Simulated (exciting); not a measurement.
# Core excitons at the Zr L₃ edge of Ba2ZrO4, part 2 of 3

Aim: the Zr L₃ absorption edge of Ba2ZrO4 with the electron–hole interaction treated explicitly, and what each term of the kernel does.

exciting sodium; X-ray absorption, core-level Bethe-Salpeter equation, exchange and statically screened direct term, Tamm-Dancoff, all-electron LAPW+lo LDA.

So far. Step 3 (A richer basis for the empty states): Against the first ground state the total energy moves by -6 meV an atom and the gap by 0.00 eV.

### Step 4. Screening, kernels and BSE for Zr atom 3

The absorber has 4 O at 2.10 Å and 2 O at 2.34 Å (distorted octahedral, site symmetry 4/mmm).

Contents of input.xml:

```
<input>
  <title>Ba2ZrO4</title>
  <structure speciespath="." autormt="false" epslat="1.0e-5">
    <crystal>
      <basevect>-3.9726767448 3.9726767448 12.8378544253</basevect>
      <basevect>3.9726767448 -3.9726767448 12.8378544253</basevect>
      <basevect>3.9726767448 3.9726767448 -12.8378544253</basevect>
    </crystal>
    <species speciesfile="Ba.xml" rmt="2.457">
      <atom coord="0.6476000000 0.6476000000 0.0000000000"/>
      <atom coord="0.3524000000 0.3524000000 0.0000000000"/>
    </species>
    <species speciesfile="Zr.xml" rmt="2.234">
      <atom coord="0.0000000000 0.0000000000 0.0000000000"/>
    </species>
    <species speciesfile="O.xml" rmt="1.620">
      <atom coord="0.0000000000 0.5000000000 0.5000000000"/>
      <atom coord="0.5000000000 0.0000000000 0.5000000000"/>
      <atom coord="0.8280000000 0.8280000000 0.0000000000"/>
      <atom coord="0.1720000000 0.1720000000 0.0000000000"/>
    </species>
  </structure>
  <groundstate do="skip" xctype="LDA_PW" ngridk="3 3 4" rgkmax="6.5" gmaxvr="14" nempty="8" swidth="0.001" maxscl="100" epsengy="1e-5"/>
  <xs xstype="BSE" ngridk="2 2 3" ngridq="2 2 3" vkloff="0.097 0.273 0.493" rgkmax="6.5" nempty="74" gqmax="3" lmaxapwwf="5" lmaxemat="3" broad="0.02903" tevout="true">
    <energywindow intv="79.251 80.868" points="439"/>
    <screening screentype="full" nempty="103"/>
    <BSE xas="true" xasspecies="2" xasatom="1" xasedge="L3" bsetype="singlet" nstlxas="1 70"/>
    <qpointset>
      <qpoint>0 0 0</qpoint>
    </qpointset>
    <plan>
      <doonly task="xsgeneigvec"/>
      <doonly task="writepmatxs"/>
      <doonly task="scrgeneigvec"/>
      <doonly task="scrwritepmat"/>
      <doonly task="screen"/>
      <doonly task="scrcoulint"/>
    </plan>
  </xs>
</input>
```

Contents of input.xml for the exchange start (cutoff and plan only):

```
  gqmax="2"
  <plan>
    <doonly task="exccoulint"/>
  </plan>
```

Contents of input.xml for the last start (plan only):

```
  <plan>
    <doonly task="bse"/>
  </plan>
```

Launch:

```sh
OMP_NUM_THREADS=1 mpirun -n 4 exciting
OMP_NUM_THREADS=1 mpirun -n 4 exciting
OMP_NUM_THREADS=4 exciting
```

Numbers of over 12 decimals in the logs are rounded to 6 here.

Log:

```text
| EXCITING SODIUM started for task xsgeneigvec ( 301)                          =
One-shot GS runs for BSE calculations
One-shot GS runs for k+qmt/2 grids
Info(xsgeneigvec): Generating eigenvectors for Q-point      1
Info(xsgeneigvec): Generation of eigenvectors finished
| EXCITING SODIUM started for task writepmatxs ( 320)                          =
Info(writepmatxs): Momentum matrix elements finished
| EXCITING SODIUM started for task scrgeneigvec ( 401)                         =
One-shot GS runs for BSE calculations
One-shot GS runs for k+qmt/2 grids
Info(xsgeneigvec): Generating eigenvectors for Q-point      1
Using screening GS parameters.
Info(xsgeneigvec): Generation of eigenvectors finished
| EXCITING SODIUM started for task scrwritepmat ( 420)                         =
Info(writepmatxs): Momentum matrix elements finished
Info(scrwritepmat): Momentum matrix elements for screening finished
| EXCITING SODIUM started for task screen ( 430)                               =
Info(screenlauncher): Calculating screening for unshifted q-grid.
Info(screenlauncher): Number of q points:       6
Info(screenlauncher): lowest (partially)  unoccupied state:     39
Info(screenlauncher): highest (partially) occupied state  :     38
Info(screenlauncher): number of occupied states considered:   38
Info(screenlauncher): number of unoccupied states considered:  104
Info(screenlauncher): Starting loop over q-points
Info(screenlauncher): Screening for unshifted q-grid finished
Info(screenlauncher): Screening finished
| EXCITING SODIUM started for task scrcoulint ( 440)                           =
Info(scrcoulintlauncher): Setting up screened Coulomb interaction matrix W.
Info(scrcoulintlauncher): Using momentum transfer vectors from list :   1 to  1
Info(scrcoulintlauncher): Calculating screened Coulomb interaction matrix W
Info(scrcoulintlauncher): Momentum transfer list index: iqmt=  1
Info(scrcoulintlauncher): Momentum transfer: vqmtl=   0.000   0.000   0.000
Info(scrcoulintlauncher): Calculating RR block of W
Info(scrcoulint): Inspecting occupations...
Info(setranges_modxs): Number of non-reduced k-points:       12
Info(setranges_modxs): Number of states considered:      113
Info(setranges_modxs): Number of (partially) occupied states:       28
Info(setranges_modxs): Highest (partially) occupied states:       38
Info(setranges_modxs): Number of (partially) unoccupied states:       75
Info(setranges_modxs): Lowest (partially) unoccupied states:       39
Info(scrcoulint): Selecting transitions...
Info(select_transitions): Inspecting transitions in the  band interval:
  lowest occupied state:   7
  highest occupied state:  10
  lowest unoccupied state:  39
  highest unoccupied state: 108
  Opening gap with a scissor of:      0.000/H      0.000/eV
Info(select_transitions): Number of participating transitions:    3360
Info(scrcoulint): Size of file SCCLI will be about     0.091124 GB
Info(scrcoulint): Using q-grid
Info(scrcoulint): Number of reduced q-points:      6
Info(scrcoulint): Number of non-reduced q-points:     12
Info(scrcoulint): Calculating W(G1,G2,qr) fourier coefficients
Info(scrcoulint): Calculating W matrix elements
Info(scrcoulintlauncher): Screened coulomb interaction finished for iqmt=   1
| EXCITING SODIUM started for task exccoulint ( 441)                           =
Info(exccoulintlauncher): Setting up exchange interaction matrix V.
Info(exccoulintlauncher): Using momentum transfer vectors from list :   1 to  1
Info(exccoulintlauncher):Calculating exchange interaction matrix V
Info(exccoulintlauncher): Momentum transfer list index: iqmt=  1
Info(exccoulintlauncher): Momentum transfer: vqmtl=   0.000   0.000   0.000
Info(exccoulintlauncher): Calculating RR block of V
Info(exccoulint): Inspecting occupations...
Info(setranges_modxs): Number of non-reduced k-points:       12
Info(setranges_modxs): Number of states considered:      113
Info(setranges_modxs): Number of (partially) occupied states:       28
Info(setranges_modxs): Highest (partially) occupied states:       38
Info(setranges_modxs): Number of (partially) unoccupied states:       75
Info(setranges_modxs): Lowest (partially) unoccupied states:       39
Info(exccoulint): Selecting transitions...
Info(select_transitions): Inspecting transitions in the  band interval:
  lowest occupied state:   7
  highest occupied state:  10
  lowest unoccupied state:  39
  highest unoccupied state: 108
  Opening gap with a scissor of:      0.000/H      0.000/eV
Info(select_transitions): Number of participating transitions:    3360
Info(exccoulint): Size of file EXCLI will be about     0.091124 GB
Info(exccoulint): Generating plane wave matrix elements for momentum transfer iqmt=   1
  Timing (in seconds)	   :     554.273
Info(exccoulint): Generating V matrix elements
Info(exccoulint): Zeroing Coulomb potential at G+qmt index:  1
Info(exccoulintlauncher): Exchange interaction finished for iqmt=   1
| EXCITING SODIUM started for task bse ( 445)                                  =
Info(bselauncher): Init time:    2.080850
Info(bselauncher): Setting up and diagonalizing BSE Hamiltonian.
Info(bselauncher): Using momentum transfer vectors from list :   1 to  1
Info(bselauncher): Distributing qmt-points over   1 processes.
Info(bselauncher): BSE type: singlet
Info(bselauncher): Momentum transfer list index: iqmt=  1
Info(bselauncher): Momentum transfer: vqmtl=   0.000   0.000   0.000
Info(bse): Inspecting occupations...
Info(setranges_modxs): Number of non-reduced k-points:       12
Info(setranges_modxs): Number of states considered:      113
Info(setranges_modxs): Number of (partially) occupied states:       28
Info(setranges_modxs): Highest (partially) occupied states:       38
Info(setranges_modxs): Number of (partially) unoccupied states:       75
Info(setranges_modxs): Lowest (partially) unoccupied states:       39
Info(select_transitions): Inspecting transitions in the  band interval:
  lowest occupied state:   7
  highest occupied state:  10
  lowest unoccupied state:  39
  highest unoccupied state: 108
  Opening gap with a scissor of:      0.000/H      0.000/eV
Info(select_transitions): Number of participating transitions:    3360
Info(bse): Selecting transitions...
Info(bse):bsegap (eV):  2168.867065
Info(bse): Assembling BSE matrix
  RR/RA blocks of global BSE-Hamiltonian:
  Size of the Hamiltonian:    3360
  Number of k-points:      12
  Distributing matrix to   1 processes
  Local matrix shape   3360 x  3360
Info(bse): max local RAM needed for BSE matrices ~     0.168228 GB
Info(setup_bse_block): Setting up RR part of hamiltonian
Info(setup_bse_block): Singlet spin state
Info(bse): Diagonalizing RR Hamiltonian (TDA)
Info(bse): Invoking Lapack routine ZHEEVR
      3360 eigen solutions found in the interval:
         i1=       1 i2=    3360
Info(bse): Writing excition energies and oscillator strengths to text file.
Info(makespectrum_dist): Making spectrum using formula for coupling with time reversed AR basis.
Info(makespectrum_dist): Using formalism for vanishing momentum transfer.
Info(writederived): Writing quantities derived from the macroscopic dielectric function.
Info(bselauncher): Spectrum finished for iqmt=  1
Info(bselauncher): All done for BSE type singlet
```

Elapsed: 28 min, on 4 MPI ranks of Arm Neoverse N1, shared host.

Wall time by task: xsgeneigvec 23 s, writepmatxs 13 s, scrgeneigvec 20 s, scrwritepmat 10 s, screen 8.3 min, scrcoulint 8.5 min, exccoulint 9.4 min, bse 31 s.

The Zr L₃ spectrum of Zr atom 3 (energy from the Kohn–Sham onset, core level to the lowest empty state found on the meshes used, 2168.53 eV; the ground-state mesh sets it, and the shifted mesh has its lowest transition 0.34 eV above it; Im ε scaled to the maximum of the singlet run; cut below the end of the band set):

```csv
E (eV),isotropic,ε ⊥ c,ε ∥ c
-8.0,0.03,0.03,0.03
-7.5,0.03,0.03,0.03
-7.0,0.04,0.04,0.04
-6.5,0.04,0.04,0.05
-6.0,0.05,0.05,0.06
-5.5,0.07,0.07,0.07
-5.0,0.09,0.09,0.10
-4.5,0.13,0.13,0.14
-4.0,0.20,0.20,0.21
-3.5,0.34,0.33,0.36
-3.0,0.61,0.60,0.65
-2.5,0.97,0.95,1.00
-2.0,0.85,0.86,0.85
-1.5,0.54,0.54,0.55
-1.0,0.41,0.39,0.45
-0.5,0.45,0.41,0.55
0.0,0.60,0.53,0.74
0.5,0.65,0.66,0.62
1.0,0.60,0.71,0.38
1.5,0.42,0.50,0.25
2.0,0.26,0.31,0.18
2.5,0.19,0.21,0.15
3.0,0.15,0.16,0.13
3.5,0.13,0.13,0.13
4.0,0.12,0.12,0.11
4.5,0.11,0.12,0.10
5.0,0.11,0.11,0.09
5.5,0.10,0.10,0.08
6.0,0.08,0.09,0.08
6.5,0.07,0.07,0.07
7.0,0.07,0.07,0.07
7.5,0.07,0.07,0.07
8.0,0.06,0.05,0.06
8.5,0.05,0.04,0.06
9.0,0.05,0.04,0.06
9.5,0.05,0.04,0.07
10.0,0.06,0.05,0.08
10.5,0.06,0.05,0.08
11.0,0.06,0.05,0.08
11.5,0.06,0.05,0.07
12.0,0.06,0.05,0.07
12.5,0.06,0.06,0.07
13.0,0.07,0.07,0.08
13.5,0.08,0.08,0.09
14.0,0.09,0.09,0.10
14.5,0.09,0.09,0.10
15.0,0.09,0.09,0.09
15.5,0.08,0.08,0.09
16.0,0.08,0.08,0.08
16.5,0.08,0.09,0.08
17.0,0.08,0.08,0.08
17.5,0.08,0.08,0.08
18.0,0.08,0.08,0.08
18.5,0.07,0.07,0.08
19.0,0.07,0.07,0.07
19.5,0.06,0.06,0.06
20.0,0.06,0.06,0.06
20.5,0.05,0.06,0.05
21.0,0.05,0.05,0.05
21.5,0.05,0.05,0.05
22.0,0.05,0.05,0.06
22.5,0.05,0.05,0.06
23.0,0.06,0.06,0.06
23.5,0.06,0.06,0.06
24.0,0.06,0.06,0.06
```

Maxima (height): -2.4 eV (1.00) and 0.4 eV (0.65).

The Hamiltonian has 3360 rows. The lowest groups of eigenvalues and the brightest ones, on the scale above (the program counts from the shifted mesh's onset, 0.34 eV higher). Core spinors bring spin-forbidden partners, so dark means forbidden by spin or by symmetry, and the shifted mesh splits states that symmetry would keep together:

```csv
energy (eV),states within 10 meV,relative strength
-2.403,2,1.00
-2.390,4,0.74
-2.369,2,0.36
-2.295,2,0.60
-2.280,2,0.27
-0.136,4,0.0026
0.121,2,0.73
0.983,4,0.47
1.006,4,0.42
```

### Step 5. Independent particles

Edit input.xml of step 4 so:

```diff
@@ -26,3 +26,3 @@
     <screening screentype="full" nempty="103"/>
-    <BSE xas="true" xasspecies="2" xasatom="1" xasedge="L3" bsetype="singlet" nstlxas="1 70"/>
+    <BSE xas="true" xasspecies="2" xasatom="1" xasedge="L3" bsetype="IP" nstlxas="1 70"/>
     <qpointset>
@@ -31,8 +31,3 @@
     <plan>
-      <doonly task="xsgeneigvec"/>
-      <doonly task="writepmatxs"/>
-      <doonly task="scrgeneigvec"/>
-      <doonly task="scrwritepmat"/>
-      <doonly task="screen"/>
-      <doonly task="scrcoulint"/>
+      <doonly task="bse"/>
     </plan>
```

Launch:

```sh
OMP_NUM_THREADS=4 exciting
```

Log:

```text
| EXCITING SODIUM started for task bse ( 445)                                  =
Info(bselauncher): Init time:    2.094932
Info(bselauncher): Setting up and diagonalizing BSE Hamiltonian.
Info(bselauncher): Using momentum transfer vectors from list :   1 to  1
Info(bselauncher): Distributing qmt-points over   1 processes.
Info(bselauncher): BSE type: IP
Info(bselauncher): Momentum transfer list index: iqmt=  1
Info(bselauncher): Momentum transfer: vqmtl=   0.000   0.000   0.000
Info(bse): Inspecting occupations...
Info(setranges_modxs): Number of non-reduced k-points:       12
[...]
highest unoccupied state: 108
  Opening gap with a scissor of:      0.000/H      0.000/eV
Info(select_transitions): Number of participating transitions:    3360
Info(bse): Selecting transitions...
Info(bse):bsegap (eV):  2168.867065
Info(bse): IP requested, nothing much to do
Info(bse): Writing excition energies and oscillator strengths to text file.
Info(makespectrum_dist): Making spectrum using formula for coupling with time reversed AR basis.
Info(makespectrum_dist): Using formalism for vanishing momentum transfer.
Info(writederived): Writing quantities derived from the macroscopic dielectric function.
Info(bselauncher): Spectrum finished for iqmt=  1
Info(bselauncher): All done for BSE type IP
```

Elapsed: 3 s, on 4 threads.

Maxima (height): 2.0 eV (0.52), 4.4 eV (0.46) and 18.7 eV (0.12). Against the singlet run the r.m.s. difference is 93 %. Moving the earlier curve by +4.3 eV leaves 35 %. The highest maximum lies at 2.0 eV (0.52), against -2.4 eV (1.00).

### Step 6. Exchange alone

Edit input.xml of step 5 so:

```diff
@@ -26,3 +26,3 @@
     <screening screentype="full" nempty="103"/>
-    <BSE xas="true" xasspecies="2" xasatom="1" xasedge="L3" bsetype="IP" nstlxas="1 70"/>
+    <BSE xas="true" xasspecies="2" xasatom="1" xasedge="L3" bsetype="RPA" nstlxas="1 70"/>
     <qpointset>
```

Launch:

```sh
OMP_NUM_THREADS=4 exciting
```

Log:

```text
| EXCITING SODIUM started for task bse ( 445)                                  =
Info(bselauncher): Init time:    2.088847
Info(bselauncher): Setting up and diagonalizing BSE Hamiltonian.
Info(bselauncher): Using momentum transfer vectors from list :   1 to  1
Info(bselauncher): Distributing qmt-points over   1 processes.
Info(bselauncher): BSE type: RPA
Info(bselauncher): Momentum transfer list index: iqmt=  1
Info(bselauncher): Momentum transfer: vqmtl=   0.000   0.000   0.000
Info(bse): Inspecting occupations...
Info(setranges_modxs): Number of non-reduced k-points:       12
[...]
Info(setup_bse_block): Setting up RR part of hamiltonian
Info(setup_bse_block): Using RPA approximation
Info(bse): Diagonalizing RR Hamiltonian (TDA)
Info(bse): Invoking Lapack routine ZHEEVR
      3360 eigen solutions found in the interval:
         i1=       1 i2=    3360
Info(bse): Writing excition energies and oscillator strengths to text file.
Info(makespectrum_dist): Making spectrum using formula for coupling with time reversed AR basis.
Info(makespectrum_dist): Using formalism for vanishing momentum transfer.
Info(writederived): Writing quantities derived from the macroscopic dielectric function.
Info(bselauncher): Spectrum finished for iqmt=  1
Info(bselauncher): All done for BSE type RPA
```

Wall time 32 s (4 threads).

Maxima (height): 2.0 eV (0.52), 4.4 eV (0.46) and 18.7 eV (0.12). The spectrum is that of the independent-particle run within 1 %.

### Step 7. Local-field cutoff

Changed against the first singlet run: cutoff of the screened term (bohr⁻¹) from 3 to 2.

Edit input.xml of step 6 so:

```diff
@@ -23,6 +23,6 @@
   <groundstate do="skip" xctype="LDA_PW" ngridk="3 3 4" rgkmax="6.5" gmaxvr="14" nempty="8" swidth="0.001" maxscl="100" epsengy="1e-5"/>
-  <xs xstype="BSE" ngridk="2 2 3" ngridq="2 2 3" vkloff="0.097 0.273 0.493" rgkmax="6.5" nempty="74" gqmax="3" lmaxapwwf="5" lmaxemat="3" broad="0.02903" tevout="true">
+  <xs xstype="BSE" ngridk="2 2 3" ngridq="2 2 3" vkloff="0.097 0.273 0.493" rgkmax="6.5" nempty="74" gqmax="2" lmaxapwwf="5" lmaxemat="3" broad="0.02903" tevout="true">
     <energywindow intv="79.251 80.868" points="439"/>
     <screening screentype="full" nempty="103"/>
-    <BSE xas="true" xasspecies="2" xasatom="1" xasedge="L3" bsetype="RPA" nstlxas="1 70"/>
+    <BSE xas="true" xasspecies="2" xasatom="1" xasedge="L3" bsetype="singlet" nstlxas="1 70"/>
     <qpointset>
@@ -31,3 +31,6 @@
     <plan>
-      <doonly task="bse"/>
+      <doonly task="xsgeneigvec"/>
+      <doonly task="screen"/>
+      <doonly task="scrcoulint"/>
+      <doonly task="exccoulint"/>
     </plan>
```

Contents of input.xml for the last start (plan only):

```
  <plan>
    <doonly task="bse"/>
  </plan>
```

Launch:

```sh
OMP_NUM_THREADS=1 mpirun -n 4 exciting
OMP_NUM_THREADS=4 exciting
```

Log:

```text
| EXCITING SODIUM started for task xsgeneigvec ( 301)                          =
One-shot GS runs for BSE calculations
One-shot GS runs for k+qmt/2 grids
Info(xsgeneigvec): Generating eigenvectors for Q-point      1
Info(xsgeneigvec): Generation of eigenvectors finished
| EXCITING SODIUM started for task screen ( 430)                               =
Info(screenlauncher): Calculating screening for unshifted q-grid.
Info(screenlauncher): Number of q points:       6
Info(screenlauncher): lowest (partially)  unoccupied state:     39
[...]
Info(setup_bse_block): Setting up RR part of hamiltonian
Info(setup_bse_block): Singlet spin state
Info(bse): Diagonalizing RR Hamiltonian (TDA)
Info(bse): Invoking Lapack routine ZHEEVR
      3360 eigen solutions found in the interval:
         i1=       1 i2=    3360
Info(bse): Writing excition energies and oscillator strengths to text file.
Info(makespectrum_dist): Making spectrum using formula for coupling with time reversed AR basis.
Info(makespectrum_dist): Using formalism for vanishing momentum transfer.
Info(writederived): Writing quantities derived from the macroscopic dielectric function.
Info(bselauncher): Spectrum finished for iqmt=  1
Info(bselauncher): All done for BSE type singlet
```

Wall time 22 min (4 MPI ranks).

Wall time by task: xsgeneigvec 24 s, screen 5.9 min, scrcoulint 6.1 min, exccoulint 9.3 min, bse 30 s.

These settings are cheaper. The spectrum differs from the singlet run by 16 % r.m.s. Moving the earlier curve by -0.2 eV leaves 5 %. The highest maximum lies at -2.6 eV (1.00), against -2.4 eV (1.00). The first bright state moves from -2.40 to -2.66 eV. The kernels miss the short-range part of the Coulomb interaction, its components above their cutoff.

```csv
E (eV),first run,this run
-8.0,0.03,0.03
-7.0,0.04,0.04
-6.0,0.05,0.06
-5.0,0.09,0.11
-4.0,0.20,0.26
-3.0,0.61,0.81
-2.0,0.85,0.67
-1.0,0.41,0.38
0.0,0.60,0.60
1.0,0.60,0.56
2.0,0.26,0.24
3.0,0.15,0.14
4.0,0.12,0.11
5.0,0.11,0.10
6.0,0.08,0.08
7.0,0.07,0.07
8.0,0.06,0.06
9.0,0.05,0.05
10.0,0.06,0.06
11.0,0.06,0.06
12.0,0.06,0.05
13.0,0.07,0.06
14.0,0.09,0.08
15.0,0.09,0.08
16.0,0.08,0.08
17.0,0.08,0.08
18.0,0.08,0.08
19.0,0.07,0.07
20.0,0.06,0.06
21.0,0.05,0.06
22.0,0.05,0.06
23.0,0.06,0.06
24.0,0.06,0.06
```

(Continued in part 3 of 3.)

[Banner, clock and machine lines of the logs are left out without a mark of their own.]

[Logs are printed without paths, hosts, clocks, repeated set-up lines and the standing remarks that a program may print on its own settings, such as how far it seeks lower states.]

[Hosts, paths, dates, database ids (printed as entryN), source tags and the programs' standing remarks are cut or masked in the printed files.]
